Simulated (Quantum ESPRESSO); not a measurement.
The O K edge of atom 4 in SrAs2O6 (P-31m), with 2 As at 1.84 Å (bent, 100°, site symmetry m), was computed in 2 ways: full core hole (charged cell) and no core hole. Program and functional: Quantum ESPRESSO XSpectra, LDA, Lorentzian half width 0.3 eV up to 4 eV, rising linearly to 2.5 eV at 25 eV; cells of 9 atoms.

Each run is counted from its own lowest empty level or Fermi level and scaled to a mean of 1 over its first 20 eV. (XSpectra's own axis starts at xe0, in the gap; it has been shifted.)

| E (eV) | run 1 | run 2 |
| --- | --- | --- |
| -2.0 | 0.06 | 0.04 |
| -1.5 | 0.07 | 0.05 |
| -1.0 | 0.10 | 0.07 |
| -0.5 | 0.16 | 0.11 |
| 0.0 | 0.33 | 0.19 |
| 0.5 | 0.91 | 0.44 |
| 1.0 | 2.15 | 1.03 |
| 1.5 | 2.53 | 2.21 |
| 2.0 | 1.50 | 1.64 |
| 2.5 | 0.47 | 0.53 |
| 3.0 | 0.31 | 0.35 |
| 3.5 | 0.32 | 0.44 |
| 4.0 | 0.48 | 0.70 |
| 4.5 | 0.84 | 0.81 |
| 5.0 | 1.13 | 0.89 |
| 5.5 | 1.40 | 1.02 |
| 6.0 | 1.67 | 1.27 |
| 6.5 | 1.91 | 1.58 |
| 7.0 | 2.02 | 1.79 |
| 7.5 | 1.94 | 1.89 |
| 8.0 | 1.79 | 1.89 |
| 8.5 | 1.63 | 1.83 |
| 9.0 | 1.44 | 1.71 |
| 9.5 | 1.24 | 1.53 |
| 10.0 | 1.08 | 1.38 |
| 10.5 | 1.00 | 1.27 |
| 11.0 | 0.95 | 1.17 |
| 11.5 | 0.88 | 1.06 |
| 12.0 | 0.81 | 0.97 |
| 12.5 | 0.76 | 0.91 |
| 13.0 | 0.71 | 0.85 |
| 13.5 | 0.68 | 0.79 |
| 14.0 | 0.65 | 0.76 |
| 14.5 | 0.63 | 0.73 |
| 15.0 | 0.62 | 0.70 |
| 15.5 | 0.61 | 0.67 |
| 16.0 | 0.59 | 0.64 |
| 16.5 | 0.58 | 0.62 |
| 17.0 | 0.57 | 0.59 |
| 17.5 | 0.56 | 0.58 |
| 18.0 | 0.55 | 0.56 |
| 18.5 | 0.55 | 0.55 |
| 19.0 | 0.55 | 0.55 |
| 19.5 | 0.55 | 0.54 |
| 20.0 | 0.55 | 0.54 |
| 20.5 | 0.56 | 0.54 |
| 21.0 | 0.57 | 0.55 |
| 21.5 | 0.58 | 0.55 |
| 22.0 | 0.59 | 0.55 |
| 22.5 | 0.60 | 0.56 |
| 23.0 | 0.61 | 0.56 |
| 23.5 | 0.62 | 0.57 |
| 24.0 | 0.63 | 0.57 |
| 24.5 | 0.64 | 0.58 |
| 25.0 | 0.66 | 0.59 |
| 25.5 | 0.67 | 0.60 |
| 26.0 | 0.68 | 0.62 |
| 26.5 | 0.69 | 0.63 |
| 27.0 | 0.70 | 0.63 |
| 27.5 | 0.70 | 0.64 |
| 28.0 | 0.70 | 0.64 |
| 28.5 | 0.69 | 0.64 |
| 29.0 | 0.69 | 0.64 |
| 29.5 | 0.68 | 0.63 |
| 30.0 | 0.66 | 0.62 |
| 30.5 | 0.65 | 0.60 |
| 31.0 | 0.63 | 0.59 |
| 31.5 | 0.61 | 0.57 |
| 32.0 | 0.60 | 0.56 |

Question: Which run is which?

Run 1: full core hole (charged cell) (area from −2 to 6 eV 6.8, main maxima 1.6 eV (2.56) and 7.0 eV (2.02)). Run 2: no core hole (area from −2 to 6 eV 5.6, main maxima 1.7 eV (2.37) and 7.7 eV (1.90)). With each curve scaled to its own mean, the area from −2 to 6 eV with the hole is 6.8 against 5.6, and the centre of weight from −1 to 20 eV moves by -0.6 eV: the hole pulls the absorber's empty states down.

Wall times in the study that this comes from, which may hold more runs than are used here (LDA, SrAs2O6, 9 atoms, cutoff 50 Ry), on shared hosts:

| program | run | k-mesh | core hole | hardware | wall time |
| --- | --- | --- | --- | --- | --- |
| Quantum ESPRESSO's pw.x | SCF | 6×6×5 | – | 4 MPI ranks of Intel Xeon Platinum 8559C (Emerald Rapids) | 45 s |
| Quantum ESPRESSO's xspectra.x | a stored spectrum broadened anew | 5×5×4 | – | 1 thread of Intel Xeon Platinum 8559C (Emerald Rapids) | 5 s |
| Quantum ESPRESSO's pw.x | SCF | 4×4×4 | FCH | 4 MPI ranks of Intel Xeon Platinum 8559C (Emerald Rapids) | 22 s |
| Quantum ESPRESSO's xspectra.x | a stored spectrum broadened anew | 5×5×4 | FCH | 1 thread of Intel Xeon Platinum 8559C (Emerald Rapids) | 4.9 s |

Each time is that of one step. Some steps read the files of earlier runs, which need not all be listed here.

[Hosts, paths, dates, database ids (printed as entryN), source tags and the programs' standing remarks are cut or masked in the printed files.]

[Lists of maxima count a maximum above −3 eV only where it reaches 4 % of the highest in the window and stands out from its surroundings by 2 % of it (1.5 % where it reaches 55 %); shoulders and weaker maxima are passed over, and of the rest the first, up to two pre-edge ones and the few strongest are named.]

[This study's Quantum ESPRESSO runs used version 7.5.]
